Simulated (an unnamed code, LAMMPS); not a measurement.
# Glassy 59SiO2-21CaO-14ZnO-7Cr2O3 (mol %) (81 atoms): a short ab initio trajectory

Aim: follow glassy 59SiO2-21CaO-14ZnO-7Cr2O3 (mol %) (81 atoms) for a short time with forces from DFT, then look at structure and electrons in the last frame.

Calculated with the unnamed code; Kohn-Sham DFT, PBE, PAW (set soft_2), plane waves.

### 1. Set-up

The cell holds 81 atoms: 17 Si, 6 Ca, 4 Zn, 4 Cr and 50 O. Cell: a = 10.150 Å, b = 10.150 Å, c = 10.150 Å, α = 90.0°, β = 90.0°, γ = 90.0°. 81 atoms (17 Si, 6 Ca, 4 Zn, 4 Cr, 50 O) placed at random at 2.92 g/cm³, melted at 4000 K for 10 ps at fixed volume with the Morse and Coulomb pair potential with partial charges (Pedone, Malavasi, Menziani, Cormack and Segre, J. Phys. Chem. B 110, 11780 (2006)). Quenched from 4000 K to 300 K at 20 K/ps and fixed volume, held 10 ps at zero pressure.

Before any run, some limits are plain. The quench rate of 20 K/ps is orders of magnitude faster than experiment, which tends to freeze in extra defects. The network of bonds at the start is that of the classical potential that made the cell, and needn't be the one that DFT or experiment would give. Without a Hubbard term or exact exchange, open shells on Cr are likely too delocalised. Sampling is at Γ alone, for a cell whose shortest periodic width is 10 Å.

### 2. The classical run that made the cell

A classical potential makes the cell.

This step: classical MD, Morse and Coulomb pair potential with partial charges (Pedone, Malavasi, Menziani, Cormack and Segre, J. Phys. Chem. B 110, 11780 (2006)) (LAMMPS 22 Jul 2025 - Update 4).

in.lmp

```
# melt-quench of Si17Ca6Zn4Cr4O50
units metal
atom_style charge
boundary p p p
region box block 0 10.4128 0 10.4128 0 10.4128
create_box 5 box
mass 1 28.0850   # Si
mass 2 40.0780   # Ca
mass 3 65.3800   # Zn
mass 4 51.9961   # Cr
mass 5 15.9990   # O
create_atoms 1 random 17 420533 NULL overlap 1.5 maxtry 2000
create_atoms 2 random 6 420540 NULL overlap 1.5 maxtry 2000
create_atoms 3 random 4 420547 NULL overlap 1.5 maxtry 2000
create_atoms 4 random 4 420554 NULL overlap 1.5 maxtry 2000
create_atoms 5 random 50 420561 NULL overlap 1.5 maxtry 2000
pair_style hybrid/overlay pedone 5.5 coul/long 8.0
pair_coeff * * coul/long
pair_coeff 1 5 pedone 0.340554 2.006700 2.100000 1   # Si-O
pair_coeff 2 5 pedone 0.030211 2.241334 2.923245 5   # Ca-O
pair_coeff 3 5 pedone 0.001221 3.150679 2.851850 1   # Zn-O
pair_coeff 4 5 pedone 0.399561 1.785079 2.340810 1   # Cr-O
pair_coeff 5 5 pedone 0.042395 1.379316 3.618701 22   # O-O
set type 1 charge 2.4
set type 2 charge 1.2
set type 3 charge 1.2
set type 4 charge 1.8
set type 5 charge -1.2
kspace_style pppm 1.0e-4
neigh_modify delay 0 every 1 check yes
thermo_style custom step time temp pe press density
thermo_modify norm yes
timestep 0.002
thermo 100
# [... 15 lines left out ...]
fix md all nvt temp 4000 300 0.2
run 92500 post no
unfix md
thermo 1666
fix md all npt temp 300 300 0.2 iso 0 0 2
run 5000 post no
unfix md
write_dump all custom glass.dump id type xs ys zs modify sort id
```

Started as:

```sh
$ lmp -in in.lmp -log none -nocite
```

Numbers of over 12 decimals in the logs are rounded to 6 here.

Log:

```text
LAMMPS (22 Jul 2025 - Update 4)
Created orthogonal box = (0 0 0) to (10.4128 10.4128 10.4128)
Created 17 atoms
Created 6 atoms
Created 4 atoms
Created 4 atoms
Created 50 atoms
PPPM initialization ...
  G vector (1/distance) = 0.38659176
  grid = 12 12 12
  estimated relative force accuracy = 4.5736309e-05
   Step          Time           Temp          PotEng         Press         Density
         0   0              0             -2.6862858      682653.11      2.9229719
        71   0.142          0             -14.427825     -9046.105       2.9229719
Loop on 1 MPI rank(s) for 71 steps with 81 atoms
Minimization stats:
  Stopping criterion = energy tolerance
  Energy initial, next-to-last, final =
     -2.68628576666075  -14.4264268487822  -14.4278245103201
  Force two-norm initial, final = 283.16444 2.0117055
  Iterations, force evaluations = 71 89
   Step          Time           Temp          PotEng         Press         Density
         0   0              4000          -14.427825      30085.813      2.9229719
       500   1              2122.4758     -14.257235      7565.3735      2.9229719
      1000   2              1990.9425     -14.324429      24130.29       2.9229719
Loop on 1 MPI rank(s) for 1000 steps with 81 atoms
   Step          Time           Temp          PotEng         Press         Density
      1000   2              1990.9425     -14.324429      24130.29       2.9229719
      1666   3.332          5002.5413     -13.991641      23842.087      2.9229719
      2499   4.998          3747.8377     -14.044752     -9556.3388      2.9229719
      3332   6.664          3540.4266     -13.935205      15255.149      2.9229719
      4165   8.33           4511.9047     -13.957249      32062.732      2.9229719
      4998   9.996          3870.636      -13.965376      61419.38       2.9229719
      5831   11.662         3315.9559     -13.925601      40060.34       2.9229719
[... 1 line left out ...]
Loop on 1 MPI rank(s) for 5000 steps with 81 atoms
   Step          Time           Temp          PotEng         Press         Density
[... 12 lines left out ...]
Loop on 1 MPI rank(s) for 92500 steps with 81 atoms
   Step          Time           Temp          PotEng         Press         Density
[... 1 line left out ...]
     99960   199.92         311.00563     -14.623441     -5492.9385      3.1743916
    101626   203.252        294.52034     -14.629775     -3100.9041      3.142875
    103292   206.584        302.35849     -14.631204     -9243.4419      3.154262
    103500   207            324.57608     -14.627424     -6744.8611      3.1561008
Loop on 1 MPI rank(s) for 5000 steps with 81 atoms
```

### 3. Dynamics at 900 K

Without a thermostat the total energy must stay constant, which tests forces and time step. The time step is 1.0 fs.

input.yaml

```yaml
crystal:
  lattice:
    - [10.14983, 0.0, 0.0]
    - [0.0, 10.14983, 0.0]
    - [0.0, 0.0, 10.14983]
  atoms:
    - { symbol: Si, position: [0.26392, 0.14666, 0.9921] }
    - { symbol: Si, position: [0.83602, 0.56795, 0.96915] }
    - { symbol: Si, position: [0.46122, 0.14739, 0.33918] }
    - { symbol: Si, position: [0.15152, 0.59621, 0.02603] }
    - { symbol: Si, position: [0.40927, 0.55615, 0.52364] }
    - { symbol: Si, position: [0.72461, 0.51344, 0.52867] }
    - { symbol: Si, position: [0.74052, 0.21529, 0.45224] }
    - { symbol: Si, position: [0.0722, 0.10341, 0.7529] }
    - { symbol: Si, position: [0.88729, 0.91371, 0.1644] }
    - { symbol: Si, position: [0.97458, 0.58651, 0.63966] }
    - { symbol: Si, position: [0.49033, 0.01098, 0.82545] }
    - { symbol: Si, position: [0.23794, 0.86264, 0.12099] }
    - { symbol: Si, position: [0.77157, 0.9225, 0.54604] }
    - { symbol: Si, position: [0.62141, 0.04959, 0.09375] }
    - { symbol: Si, position: [0.77733, 0.64838, 0.24944] }
    - { symbol: Si, position: [0.9643, 0.19083, 0.23996] }
    - { symbol: Si, position: [0.43211, 0.50466, 0.94977] }
    - { symbol: Ca, position: [0.22537, 0.79903, 0.71319] }
    - { symbol: Ca, position: [0.7207, 0.25208, 0.802] }
    - { symbol: Ca, position: [0.62743, 0.72208, 0.73279] }
    - { symbol: Ca, position: [0.38774, 0.25912, 0.70451] }
    - { symbol: Ca, position: [0.13071, 0.37896, 0.49713] }
    - { symbol: Ca, position: [0.01934, 0.34678, 0.88566] }
    - { symbol: Zn, position: [0.45022, 0.65969, 0.23163] }
    - { symbol: Zn, position: [0.43482, 0.88298, 0.53023] }
    - { symbol: Zn, position: [0.55126, 0.7771, 0.04327] }
    - { symbol: Zn, position: [0.77818, 0.33526, 0.0847] }
    - { symbol: Cr, position: [0.18146, 0.05837, 0.44616], spin: -3.0 }
    - { symbol: Cr, position: [0.31807, 0.40117, 0.21378], spin: 3.0 }
    - { symbol: Cr, position: [0.0409, 0.78324, 0.39634], spin: 3.0 }
    - { symbol: Cr, position: [0.93583, 0.84646, 0.83472], spin: 3.0 }
    - { symbol: O, position: [0.76305, 0.57721, 0.38598] }
    - { symbol: O, position: [0.23406, 0.02301, 0.08306] }
    - { symbol: O, position: [0.58634, 0.19819, 0.41392] }
    - { symbol: O, position: [0.77896, 0.69881, 0.91544] }
    - { symbol: O, position: [0.38454, 0.81057, 0.13996] }
    - { symbol: O, position: [0.95723, 0.0291, 0.24173] }
    - { symbol: O, position: [0.49514, 0.38338, 0.8664] }
    - { symbol: O, position: [0.28278, 0.27818, 0.0701] }
    - { symbol: O, position: [0.66584, 0.18518, 0.0381] }
    - { symbol: O, position: [0.79626, 0.54326, 0.12529] }
    - { symbol: O, position: [0.08314, 0.95684, 0.79192] }
    - { symbol: O, position: [0.16934, 0.52801, 0.16615] }
    - { symbol: O, position: [0.95332, 0.25999, 0.09716] }
    - { symbol: O, position: [0.15546, 0.14736, 0.61086] }
    - { symbol: O, position: [0.87488, 0.85511, 0.46155] }
    - { symbol: O, position: [0.63675, 0.72792, 0.20944] }
    - { symbol: O, position: [0.77907, 0.07707, 0.5122] }
    - { symbol: O, position: [0.51183, 0.07896, 0.20896] }
    - { symbol: O, position: [0.56905, 0.10769, 0.72751] }
    - { symbol: O, position: [0.04464, 0.60509, 0.49529] }
    - { symbol: O, position: [0.01511, 0.70228, 0.73066] }
    - { symbol: O, position: [0.01227, 0.44637, 0.68577] }
    - { symbol: O, position: [0.38976, 0.54248, 0.36495] }
    - { symbol: O, position: [0.15529, 0.17413, 0.88336] }
    - { symbol: O, position: [0.93203, 0.15985, 0.75948] }
    - { symbol: O, position: [0.37362, 0.70095, 0.56552] }
    - { symbol: O, position: [0.93746, 0.88589, 0.02304] }
    - { symbol: O, position: [0.37938, 0.03264, 0.42876] }
    - { symbol: O, position: [0.08151, 0.21591, 0.34087] }
    - { symbol: O, position: [0.57671, 0.9628, 0.95927] }
    - { symbol: O, position: [0.44494, 0.50085, 0.11178] }
    - { symbol: O, position: [0.35793, 0.25911, 0.32844] }
    - { symbol: O, position: [0.385, 0.10151, 0.89842] }
    - { symbol: O, position: [0.78968, 0.42863, 0.90799] }
    - { symbol: O, position: [0.18352, 0.75168, 0.01918] }
    - { symbol: O, position: [0.16445, 0.84504, 0.25889] }
    - { symbol: O, position: [0.3319, 0.44018, 0.59414] }
    - { symbol: O, position: [0.7399, 0.9783, 0.157] }
    - { symbol: O, position: [0.74625, 0.35979, 0.5268] }
    - { symbol: O, position: [0.50311, 0.63654, 0.91164] }
    - { symbol: O, position: [0.14053, 0.88856, 0.5113] }
    - { symbol: O, position: [0.89629, 0.75814, 0.23243] }
    - { symbol: O, position: [0.26832, 0.53256, 0.93226] }
    - { symbol: O, position: [0.814, 0.59266, 0.63322] }
    - { symbol: O, position: [0.00692, 0.5639, 0.9698] }
    - { symbol: O, position: [0.82994, 0.24663, 0.3108] }
    - { symbol: O, position: [0.57135, 0.54122, 0.55884] }
    - { symbol: O, position: [0.80822, 0.8945, 0.70367] }
    - { symbol: O, position: [0.63307, 0.85344, 0.5307] }
    - { symbol: O, position: [0.42741, 0.90238, 0.7423] }
magnetization:
  spin_polarized: true
kpoints:
  mp_grid: { grid: [1, 1, 1] }
hamiltonian:
  xc: pbe
scf:
  occupations: { method: fermi_dirac, width: 0.025 }
output:
  forces: true
md:
  timestep: 1.0
  n_steps: 53
  ensemble: nve
  temperature: 900
  initial_velocities: maxwell_boltzmann
  seed: 620
```

Started as:

```sh
$ dft run input.yaml --threads 4 --pin off --max-ram 8192MiB --backend cpu --events-out ev --progress --plain --runs-dir out
```

Log:

```text
Warning: md: disabling space-group detection — thermal motion breaks the input geometry's symmetry, so no spatial operation reduces the k-mesh or symmetrises the density; time reversal is kept, so that k and −k are solved as one point where they differ and the mesh holds both, and exact exchange and, on two spinor components, a DFT+U term hold to it where the run has them: [...]
Engine: dft, x86_64-unknown-linux-gnu
Pseudopotentials: kind: paw
Pseudopotential: Si, paw, valence charge 4, recommended cutoff 420 eV (normal), Si.paw
Pseudopotential: Ca, paw, valence charge 10, recommended cutoff 420 eV (normal), Ca.paw
Pseudopotential: Zn, paw, valence charge 12, recommended cutoff 420 eV (normal), Zn.paw
Pseudopotential: Cr, paw, valence charge 14, recommended cutoff 420 eV (normal), Cr.paw
Pseudopotential: O, paw, valence charge 6, recommended cutoff 420 eV (normal), O.paw
Functional definition: PBE
  parameter kappa = 0.804
  parameter beta = 0.066725
  exchange = pbe_x(kappa = kappa, mu = beta*pi^2/3)
  correlation = pbe_c(beta = beta)
Crystal: 81 atoms, lattice volume = 1045.626 Å³
Basis set: ecut = 420 eV, 20341 PW (Γ), exchange–correlation on 144×144×144 points (8 copies of the dense FFT grid, shifted against one another)
Bands: 353, of which v1, the nominal top of the filled ones, is band 266 counted from 1 (265 counted from 0)
Symmetry: 1 space group operations
k-points: 1
Non-local potential: Si, projectors of the file, l = 0: 2, l = 1: 2, l = 2: 2
Non-local potential: Ca, projectors of the file, l = 0: 3, l = 1: 2, l = 2: 2
Non-local potential: Zn, projectors of the file, l = 0: 2, l = 1: 2, l = 2: 3, l = 3: 1
Non-local potential: Cr, projectors of the file, l = 0: 3, l = 1: 2, l = 2: 3, l = 3: 1
Non-local potential: O, projectors of the file, l = 0: 2, l = 1: 2, l = 2: 1
PAW form: soft (Blöchl's): semilocal exchange-correlation on the pseudo side does not see the compensation charge
PAW one-centre angular grid: Si, 110 points (default); XC on 64 Gauss nodes
PAW one-centre angular grid: Ca, 110 points (default); XC on 64 Gauss nodes
PAW one-centre angular grid: Zn, 590 points (default); XC on 64 Gauss nodes
PAW one-centre angular grid: Cr, 590 points (default); XC on 64 Gauss nodes
PAW one-centre angular grid: O, 110 points (default); XC on 64 Gauss nodes
Initial density: superposition of atomic densities (chi_scale 0.1, normalization cell, long waves <1 % of neutral atoms (reshape's long-wave potential 1.00 eV rms, cloud 2.42 Å wide))
Starting moments: Σ|m| = 12 μB on 4 of 81 sites
Initial wavefunctions: pseudopotential atomic-orbital guess
Functional: x = pbe(κ = 0.804, μ = 0.219515), c = pbe(β = 0.066725)
SCF iter   1: F=—  HF=-76985.071490 eV  |F-HF|=—  |Δ(HF+E_count)|=         —  Δρ=5.99e-2 (↑5.27e-2 ↓5.99e-2)  dr2=1.93e2  dr2_m=3.16e0  M=2.165 μB ∫|m|=14.420 μB  β_m=0.30  ethr=3.10e-3  ⟨swp⟩=9.5  Hψ=3299  notcnv=0  defer=97
preconditioner: auto → Resta (q_TF=auto, 2.438 Å⁻¹)  ε∞=4.9  [insulator: Δε(μ)=0.123 eV  Ē_g=12.380 eV  σ=0.025 eV  W_gap=0.84  n_scr=250 (ndim 8)  ℏωp=24.4 eV  f_vac=0.020  D(μ)=6.46/eV (n_scr^D=18)  ε∞_Penn≈4.9]
spin=Collinear: Resta preconditioning applied to the charge; magnetization (m = ρ↑ − ρ↓) channel mixes plain (no charge-response kernel on spin).
SCF iter   2: F=—  HF=-76966.021764 eV  |F-HF|=—  |Δ(HF+E_count)|=    1.90e1  Δρ=7.80e-2 (↑5.38e-2 ↓7.80e-2)  dr2=2.09e2  dr2_m=1.37e1  M=11.771 μB ∫|m|=12.474 μB  β_m=0.30  ethr=3.10e-3  ⟨swp⟩=3.5  Hψ=1381  notcnv=0  defer=150
SCF iter   3: F=—  HF=-76967.649179 eV  |F-HF|=—  |Δ(HF+E_count)|=    1.63e0  Δρ=1.25e-1 (↑1.25e-1 ↓5.17e-2)  dr2=5.21e2  dr2_m=2.13e1  M=2.000 μB ∫|m|=4.795 μB  β_m=0.30  ethr=3.10e-3  ⟨swp⟩=6.5  Hψ=2119  notcnv=0  defer=155
[...]
md step    11: t =    11.00 fs  T =   924.8 K  F+E_penalty+E_count = -76940.34381790 eV  E_kin = 9.563366 eV  conserved = -76930.78045205 eV  (5 SCF iters)
md step    13: t =    13.00 fs  T =   904.4 K  F+E_penalty+E_count = -76940.13201529 eV  E_kin = 9.352071 eV  conserved = -76930.77994470 eV  (5 SCF iters)
md step    15: t =    15.00 fs  T =   854.2 K  F+E_penalty+E_count = -76939.60995050 eV  E_kin = 8.832766 eV  conserved = -76930.77718442 eV  (5 SCF iters)
md step    17: t =    17.00 fs  T =   788.6 K  F+E_penalty+E_count = -76938.92853004 eV  E_kin = 8.154867 eV  conserved = -76930.77366316 eV  (5 SCF iters)
md step    19: t =    19.00 fs  T =   727.2 K  F+E_penalty+E_count = -76938.29106139 eV  E_kin = 7.520054 eV  conserved = -76930.77100776 eV  (7 SCF iters)
md step    21: t =    21.00 fs  T =   685.1 K  F+E_penalty+E_count = -76937.85490453 eV  E_kin = 7.084843 eV  conserved = -76930.77006172 eV  (7 SCF iters)
md step    23: t =    23.00 fs  T =   667.9 K  F+E_penalty+E_count = -76937.67730362 eV  E_kin = 6.906665 eV  conserved = -76930.77063889 eV  (4 SCF iters)
md step    25: t =    25.00 fs  T =   672.1 K  F+E_penalty+E_count = -76937.72249593 eV  E_kin = 6.950463 eV  conserved = -76930.77203289 eV  (6 SCF iters)
[...]
md step    45: t =    45.00 fs  T =   819.7 K  F+E_penalty+E_count = -76939.25210797 eV  E_kin = 8.476123 eV  conserved = -76930.77598499 eV  (5 SCF iters)
md step    47: t =    47.00 fs  T =   850.3 K  F+E_penalty+E_count = -76939.57196838 eV  E_kin = 8.793279 eV  conserved = -76930.77868919 eV  (9 SCF iters)
md step    49: t =    49.00 fs  T =   858.7 K  F+E_penalty+E_count = -76939.65968905 eV  E_kin = 8.879741 eV  conserved = -76930.77994796 eV  (7 SCF iters)
md step    51: t =    51.00 fs  T =   837.7 K  F+E_penalty+E_count = -76939.44057291 eV  E_kin = 8.662035 eV  conserved = -76930.77853822 eV  (8 SCF iters)
md step    53: t =    53.00 fs  T =   796.0 K  F+E_penalty+E_count = -76939.00554320 eV  E_kin = 8.230815 eV  conserved = -76930.77472869 eV  (16 SCF iters)
SCF converged after 16 iterations
Magnetization: 5.0240 μB (268.5120 up, 263.4880 down)
Absolute magnetization: 12.2998 μB (∫|ρ↑−ρ↓|, with the PAW one-centre terms)
Spin contamination: 3.4755 ħ² per cell (⟨S²⟩ above its minimum at these occupations)
Per-site moments (μB) at R_I (Å): [(0.000412614, 0.632558), (0.00248763, 0.649089), (0.00182812, 0.670084), (0.00227967, 0.646071), (4.315240766861999e-5, 0.665692), [...]
Free energy (F): -76939.005543 eV
Harris-Foulkes:  -76939.005543 eV  (|F-HF|=1.12e-8)
Internal energy: -76938.970806 eV  (E = F + TS)
E sigma→0 (E₀):  -76938.988175 eV
Entropy (-TS):   -0.034737 eV (-0.429 meV/atom)
Fermi energy:    7.137103 eV
--- Per-component energies (eV) ---
  E_band       = -3042.963670
  E_kinetic    = 13198.451886
  E_local      = -44679.224458  (includes V_loc(G=0)·N_el)
  E_nonlocal   = 5999.656906
  E_hartree    = 17378.440353
  E_xc         = -6583.204199
  E_vxc        = -7483.489537  (∫ρ·V_xc dr)
  E_paw        = -33920.883959  (= ΣΔE_a)
  E_vpaw       = -4835.364816  (= ΣTr[D̂ρ^β])
  E_aug_tail   = 0.125890  (compensation charges beyond the density's cutoff)
  E_ewald      = -28332.333225
  E_smearing   = -0.034737  (= −TS)
  E_closure    = -0.000000  (closes the sum)
  Σ components = -76939.005543   (vs F -76939.005543, Δ=0.00e0)
--- Forces (eV/Å), atoms counted from 1 ---
  atom   1  Si    -3.35141224     1.88930921     1.61148567
  atom   2  Si    -1.88471162     0.86824236     0.43711473
  atom   3  Si    -0.77745430     1.41631327    -0.04296110
  atom   4  Si     0.29192490    -1.32446489     1.77749144
  atom   5  Si     1.35227305    -0.46585647     0.73351038
  atom   6  Si     0.36973200    -0.82183676    -2.93933822
  atom   7  Si     1.35253883    -1.96965223    -2.61412273
  atom   8  Si    -0.20243157    -1.39446185    -0.40984655
  atom   9  Si     0.29677364    -0.64501621    -1.61200858
  atom  10  Si     4.21191390    -0.18190884     2.81218652
  atom  11  Si     0.36897585    -1.51526384    -0.73857939
  atom  12  Si     0.56677433     0.09068616     1.91241681
  atom  13  Si    -0.58017936    -3.47926141    -3.49027191
  atom  14  Si     1.95744009     2.93001844    -1.05799920
[...]
atom  80  O      0.80024020     0.81163498     0.26654218
  atom  81  O     -0.63723495     2.06616110     0.28935311
  max |Σ_I F_I| component: 7.39e-5 eV/Å
--- MD trajectory: 53 steps, t = 0.0 → 53.0 fs ---
  final state: T = 796.0 K   F+E_penalty+E_count = -76939.00554320 eV   E_kin = 8.230815 eV
  conserved energy: peak-to-peak 1.048e-2 eV (1.294e-4 eV/atom) over 53.0 fs
```

Run time: 7.8 min. Hardware: 4 threads of Intel Xeon Platinum 8488C (Sapphire Rapids), shared host; peak memory 2.5 GiB; 30 min of CPU time.

Reading the cycles: dr2 is the Hartree energy of the density residual (eV), the measure of convergence; HF is the Harris–Foulkes estimate of the energy, which meets the free energy F at convergence.

The program notes that it switched symmetry off.

Rows from the run:

| time (fs) | T (K) | potential (meV/atom) | conserved (meV/atom) |
| --- | --- | --- | --- |
| 0.0 | 900 | 0.0 | 0.00 |
| 4.0 | 866 | 4.4 | 0.06 |
| 7.0 | 888 | 1.5 | 0.03 |
| 11.0 | 925 | -3.2 | -0.05 |
| 14.0 | 882 | 2.2 | -0.02 |
| 18.0 | 756 | 18.4 | 0.06 |
| 21.0 | 685 | 27.5 | 0.08 |
| 25.0 | 672 | 29.1 | 0.06 |
| 28.0 | 700 | 25.6 | 0.03 |
| 32.0 | 737 | 20.8 | 0.02 |
| 35.0 | 747 | 19.5 | 0.01 |
| 39.0 | 744 | 20.0 | 0.05 |
| 42.0 | 767 | 17.0 | 0.05 |
| 46.0 | 837 | 8.0 | -0.01 |
| 49.0 | 859 | 5.2 | -0.04 |
| 53.0 | 796 | 13.3 | 0.02 |

Mean square displacement from the first frame to the last: Si 0.038 Å², Ca 0.056 Å², Zn 0.094 Å², Cr 0.060 Å², O 0.095 Å².

(Part 1 of 3 ends here.)

[Logs are printed without paths, hosts, clocks, repeated set-up lines and the standing remarks that a program may print on its own settings, such as how far it seeks lower states.]

[Hosts, paths, dates, database ids (printed as entryN), source tags and the programs' standing remarks are cut or masked in the printed files.]
